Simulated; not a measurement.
# MnPt3: which magnetic order is lowest

Aim: find out whether MnPt3 carries moments, and which collinear order costs least.

Program: an electronic-structure code. Level of theory: PBEsol; plane-wave spin-polarised DFT, collinear, PAW, self-consistent single point; PAW set soft_1. Results are calculated unless marked as measured.

Report form: the programs' logs are mostly left out.

**1. Starting point**

It takes space group Pm-3m (No. 221, cubic). Conventional cell: a = 3.900 Å, b = 3.900 Å, c = 3.900 Å, α = 90.00°, β = 90.00°, γ = 90.00°. Nearest to Mn lie 12 Pt at 2.76 Å. Pt has 4 Mn at 2.76 Å and 8 Pt at 2.76 Å nearest. Farther neighbours are not listed.

**2. Start 1: ferro +**

The first start has every moment pointing the same way.

Contents of input.yaml:

```yaml
crystal:
  lattice:
    - [3.9, 0.0, 0.0]
    - [0.0, 3.9, 0.0]
    - [0.0, 0.0, 3.9]
  atoms:
    - { symbol: Mn, position: [0.0, 0.0, 0.0], spin: 3.5 }
    - { symbol: Pt, position: [0.0, 0.5, 0.5] }
    - { symbol: Pt, position: [0.5, 0.0, 0.5] }
    - { symbol: Pt, position: [0.5, 0.5, 0.0] }
magnetization:
  spin_polarized: true
kpoints:
  mp_grid: { grid: [10, 10, 10] }
hamiltonian:
  xc: pbesol
  pseudopotentials: { kind: paw, paw: { folder: soft_1 }, xc_functional: pbe }
scf:
  occupations: { method: fermi_dirac, width: 0.1 }
  lower_state_search: "off"
checkpoint:
  write: ground.run
  compress: false
  write_wavefunctions: false
  write_every: 100000
output:
  write_density: true
  write_potential: true
  elf: true
  volumetric_format: npy
```

Started as:

```
$ dft run input.yaml --threads 4 --pin off --max-ram 8192MiB --backend cpu --events-out ev --progress --plain --runs-dir out
```

Run time: 3.5 s. Hardware: 4 threads of Intel Xeon 6975P-C (Granite Rapids), shared host; peak memory 0.51 GiB.

Site moment by atom:

| atom | site moment (μB) |
| --- | --- |
| Mn1 | 3.72 |
| Pt2 | 0.15 |
| Pt3 | 0.15 |
| Pt4 | 0.15 |

The run ends ferromagnetic, with moments up to 3.72 μB.

Spin density in the ac plane at fractional y = 0.000, with atoms of Mn and Pt within 0.2 Å of it.

Values in e/Å³, 14 rows by 14 columns, each cell a mean:
```
5.0 2.9 0.9 0.2 0.1 0.0 0.0 0.0 0.0 0.0 0.1 0.3 1.4 3.6
1.8 1.1 0.4 0.1 0.0 0.0 0.0 0.0 0.0 0.0 0.1 0.2 0.6 1.4
0.4 0.3 0.1 0.1 0.0 0.0 0.0 0.0 0.0 0.0 0.0 0.1 0.2 0.3
0.1 0.1 0.0 0.0 0.0 0.0 0.0 0.0 0.0 0.0 0.0 0.0 0.1 0.1
0.0 0.0 0.0 0.0 0.0 0.0 0.0 0.1 0.0 0.0 0.0 0.0 0.0 0.0
0.0 0.0 0.0 0.0 0.0 0.0 0.1 0.1 0.1 0.0 0.0 0.0 0.0 0.0
0.0 0.0 0.0 0.0 0.0 0.1 0.1 0.1 0.1 0.1 0.0 0.0 0.0 0.0
0.0 0.0 0.0 0.0 0.0 0.1 0.1 0.1 0.1 0.0 0.0 0.0 0.0 0.0
0.0 0.0 0.0 0.0 0.0 0.0 0.1 0.1 0.0 0.0 0.0 0.0 0.0 0.0
0.1 0.1 0.0 0.0 0.0 0.0 0.0 0.0 0.0 0.0 0.0 0.0 0.0 0.1
0.3 0.2 0.1 0.0 0.0 0.0 0.0 0.0 0.0 0.0 0.0 0.1 0.1 0.2
1.1 0.7 0.3 0.1 0.0 0.0 0.0 0.0 0.0 0.0 0.0 0.1 0.4 0.9
4.1 2.4 0.7 0.2 0.1 0.0 0.0 0.0 0.0 0.0 0.1 0.3 1.1 2.9
7.2 4.1 1.1 0.3 0.1 0.0 0.0 0.0 0.0 0.0 0.1 0.4 1.8 5.0
```
Columns run along a (3.9 Å), rows up along c (3.9 Å). Atoms in or near the plane, at fractional coordinates: Mn at (0.00, 0.00), Pt at (0.50, 0.50).

Valence density in the ac plane at fractional y = 0.000, with atoms of Mn and Pt within 0.2 Å of it. It is the smooth field of the valence electrons, not physical close to the nuclei.

Values in e/Å³, 14 rows by 14 columns, each cell a mean:
```
19 12  3  1  0  0  0  0  0  0  0  1  5 14
 7  4  1  0  0  0  0  0  0  0  0  1  2  5
 1  1  0  0  0  0  0  1  0  0  0  0  1  1
 0  0  0  0  0  1  1  2  1  1  0  0  0  0
 0  0  0  0  1  3  4  5  4  2  1  0  0  0
 0  0  0  1  2  5  8  9  8  4  1  0  0  0
 0  0  0  1  2  7 10 11  9  5  2  1  0  0
 0  0  0  1  2  6  9 10  8  4  1  0  0  0
 0  0  0  0  1  3  6  7  5  3  1  0  0  0
 0  0  0  0  1  1  2  2  2  1  0  0  0  0
 1  1  0  0  0  0  1  1  1  0  0  0  0  1
 4  3  1  0  0  0  0  0  0  0  0  0  1  3
16 10  3  1  0  0  0  0  0  0  0  1  4 12
27 16  4  1  0  0  0  0  0  0  0  1  7 19
```
Columns run along a (3.9 Å), rows up along c (3.9 Å). Atoms in or near the plane, at fractional coordinates: Mn at (0.00, 0.00), Pt at (0.50, 0.50).

ELF in the ac plane at fractional y = 0.000, with atoms of Mn and Pt within 0.2 Å of it. It is the smooth field of the valence electrons, not physical close to the nuclei.

Ten even steps from '_' (0.13) to '@' (0.78), each cell a mean:
```
@@##==________________..++%%
**++::____..........____--++
::..__..::::::::::::..____..
______::::--======--::..____
____..::--++******++--::..__
__....::==**********==::..__
____..::++****##****==::..__
__....::++**********==::..__
____..::==********++--::..__
____..::--==++++==--::::____
..____..::::::::::::::..____
==--..__............____::==
%%##--______..__..____..++##
@@%%==..______________::**@@
```
Columns run along a (3.9 Å), rows up along c (3.9 Å). Atoms in or near the plane, at fractional coordinates: Mn at (0.00, 0.00), Pt at (0.50, 0.50).

**3. Order 2, typed as antiferro q=(1/2,1/2,1/2) +−**

Wavevectors q are in fractions of the reciprocal vectors of the first cell as typed.

Now an order with opposed moments, at the same cutoff and smearing.

The cell is doubled to 8 atoms to hold this order.

input.yaml, the sections that differ from step 2:

```yaml
crystal:
  lattice:
    - [7.8, 0.0, 0.0]
    - [3.9, 3.9, 0.0]
    - [3.9, 0.0, 3.9]
  atoms:
    - { symbol: Mn, position: [0.0, 0.0, 0.0], spin: 3.5 }
    - { symbol: Mn, position: [0.5, 0.0, 0.0], spin: -3.5 }
    - { symbol: Pt, position: [0.5, 0.5, 0.5] }
    - { symbol: Pt, position: [0.0, 0.5, 0.5] }
    - { symbol: Pt, position: [0.0, 0.0, 0.5] }
    - { symbol: Pt, position: [0.5, 0.0, 0.5] }
    - { symbol: Pt, position: [0.0, 0.5, 0.0] }
    - { symbol: Pt, position: [0.5, 0.5, 0.0] }
kpoints:
  mp_grid: { grid: [5, 10, 10] }
# magnetization, hamiltonian, scf, checkpoint: as in step 2
# output: removed
```

Run time: 3 s. Hardware: 4 threads; peak memory 0.78 GiB.

Site moment by atom:

| atom | site moment (μB) |
| --- | --- |
| Mn1 | 3.68 |
| Mn2 | -3.68 |
| Pt3 | 0.00 |
| Pt4 | 0.00 |
| Pt5 | 0.00 |
| Pt6 | 0.00 |
| Pt7 | 0.00 |
| Pt8 | 0.00 |

The run ends antiferromagnetic, with moments up to 3.68 μB, 41.4 meV an atom above the first run in free energy.

**4. Order 3, typed as antiferro q=(0,1/2,1/2) +−**

A self-consistent run from these starting moments shows which magnetic state they lead to.

This order needs a doubled cell of 8 atoms.

This run holds the same structure in another cell (a 7.800 → 3.900 Å, b 5.515 → 7.800 Å, α 60.0 → 45.0°, β 45.0 → 90.0°, γ 45.0 → 90.0°).

input.yaml, the sections that differ from step 3:

```yaml
crystal:
  lattice:
    - [3.9, 0.0, 0.0]
    - [0.0, 7.8, 0.0]
    - [0.0, 3.9, 3.9]
  atoms:
    - { symbol: Mn, position: [0.0, 0.0, 0.0], spin: 3.5 }
    - { symbol: Mn, position: [0.0, 0.5, 0.0], spin: -3.5 }
    - { symbol: Pt, position: [0.0, 0.0, 0.5] }
    - { symbol: Pt, position: [0.0, 0.5, 0.5] }
    - { symbol: Pt, position: [0.5, 0.75, 0.5] }
    - { symbol: Pt, position: [0.5, 0.25, 0.5] }
    - { symbol: Pt, position: [0.5, 0.25, 0.0] }
    - { symbol: Pt, position: [0.5, 0.75, 0.0] }
kpoints:
  mp_grid: { grid: [10, 5, 10] }
# magnetization, hamiltonian, scf, checkpoint: as in step 3
```

Elapsed: 7.4 s, on 4 threads; peak memory 1.1 GiB; 28 s of CPU time.

Site moment by atom:

| atom | site moment (μB) |
| --- | --- |
| Mn1 | 3.70 |
| Mn2 | -3.70 |
| Pt3 | 0.00 |
| Pt4 | 0.00 |
| Pt5 | 0.00 |
| Pt6 | 0.00 |
| Pt7 | 0.00 |
| Pt8 | 0.00 |

The run ends antiferromagnetic, with moments up to 3.70 μB, 4.81 meV an atom above the first run in free energy.

**5. Run 4 (antiferro q=(0,0,1/2) +−)**

This order needs a doubled cell of 8 atoms.

This run holds the same structure in another cell (b 7.800 → 3.900 Å, c 5.515 → 7.800 Å, α 45.0 → 90.0°).

input.yaml, the sections that differ from step 4:

```yaml
crystal:
  lattice:
    - [3.9, 0.0, 0.0]
    - [0.0, 3.9, 0.0]
    - [0.0, 0.0, 7.8]
  atoms:
    - { symbol: Mn, position: [0.0, 0.0, 0.0], spin: 3.5 }
    - { symbol: Mn, position: [0.0, 0.0, 0.5], spin: -3.5 }
    - { symbol: Pt, position: [0.0, 0.5, 0.25] }
    - { symbol: Pt, position: [0.0, 0.5, 0.75] }
    - { symbol: Pt, position: [0.5, 0.0, 0.25] }
    - { symbol: Pt, position: [0.5, 0.0, 0.75] }
    - { symbol: Pt, position: [0.5, 0.5, 0.0] }
    - { symbol: Pt, position: [0.5, 0.5, 0.5] }
kpoints:
  mp_grid: { grid: [10, 10, 5] }
# magnetization, hamiltonian, scf, checkpoint: as in step 4
```

Run time: 7 s. Hardware: 4 threads; peak memory 1 GiB.

The run ends antiferromagnetic, with moments up to 3.70 μB, 5.87 meV an atom above the first run in free energy.

**6. Energies of the orders**

Lowest of the starts tried; no proof of the ground state. Ranking, by row:

| typed order | final state | order kept | energy over the lowest (meV an atom) | energy (meV a magnetic atom) | largest moment (μB) | net moment (μB a cell) | atoms |
| --- | --- | --- | --- | --- | --- | --- | --- |
| ferro + | ferromagnetic | yes | 0 | 0 | 3.725 | 4.192 | 4 |
| antiferro q=(0,1/2,1/2) +- | antiferromagnetic | yes | 4.811 | 19.24 | 3.7 | 0 | 8 |
| antiferro q=(0,0,1/2) +- | antiferromagnetic | yes | 5.87 | 23.48 | 3.699 | 0 | 8 |
| antiferro q=(1/2,1/2,1/2) +- | antiferromagnetic | yes | 41.38 | 165.5 | 3.684 | 0 | 8 |

**7. Do the couplings give these energies?**

Couplings from a run on the lowest state (constrained moments), the nearest shells, then any above a tenth of the largest J:

| pair | distance (Å) | mean J (meV) | range within the shell (meV) |
| --- | --- | --- | --- |
| Mn–Mn | 3.90 | 8.80 | 0 |
| Mn–Mn | 5.52 | -2.22 | 0 |
| Mn–Mn | 6.75 | 2.06 | 0 |
| Mn–Mn | 7.80 | -0.996 | 0 |
| Mn–Mn | 8.72 | 0.0803 | 0 |
| Mn–Mn | 9.55 | 0.103 | 0 |

With E = −Σ J e·e over ordered pairs, summed pair by pair out to 11.03 Å, the orders cost (meV a magnetic atom):

| typed order | self-consistent | from the couplings |
| --- | --- | --- |
| ferro + | 0.0 | 0.0 |
| antiferro q=(0,1/2,1/2) +- | 19.2 | 40.7 |
| antiferro q=(0,0,1/2) +- | 23.5 | 37.2 |
| antiferro q=(1/2,1/2,1/2) +- | 165.5 | 142.4 |

**8. Results**

- lowest state found: ferromagnetic (typed ferro +)
- largest site moment in that state: 3.72 μB
- net moment a cell in that state: 4.19 μB
- next state: antiferromagnetic, 19.2 meV a magnetic atom higher

**Reading.** Of the runs that finished, the ferromagnetic state from the start «ferro +» lies lowest, with moments up to 3.72 μB, 19 meV a magnetic atom below the next, an antiferromagnetic state. The moments on Mn change by no more than 2 % between the orders, so they keep their size. The couplings rank the orders otherwise than the self-consistent runs; why was not tested.

What this leaves open: Only free energies at a smearing of 0.1 eV are compared; with states at the Fermi level the differences shift at zero width. Only 4 distinct end states were reached, which is no proof of the ground state: further patterns and wavevectors are not in the ranking. The cell is a database entry; whether it is the phase that this substance takes at low temperature was not checked, so the results belong to this structure alone. The program's own search for lower states was off in the run that this rests on.

[Logs and program files are shortened in this print: banners, set-up blocks, solver, clock and traceback lines can be left out without a mark of their own.]

[Logs are printed without paths, hosts, clocks, repeated set-up lines and the standing remarks that a program may print on its own settings, such as how far it seeks lower states.]

[Hosts, paths, dates, database ids (printed as entryN), source tags and the programs' standing remarks are cut or masked in the printed files.]

[Where a cell is said to come from a database of computed structures, the database is the Materials Project.]
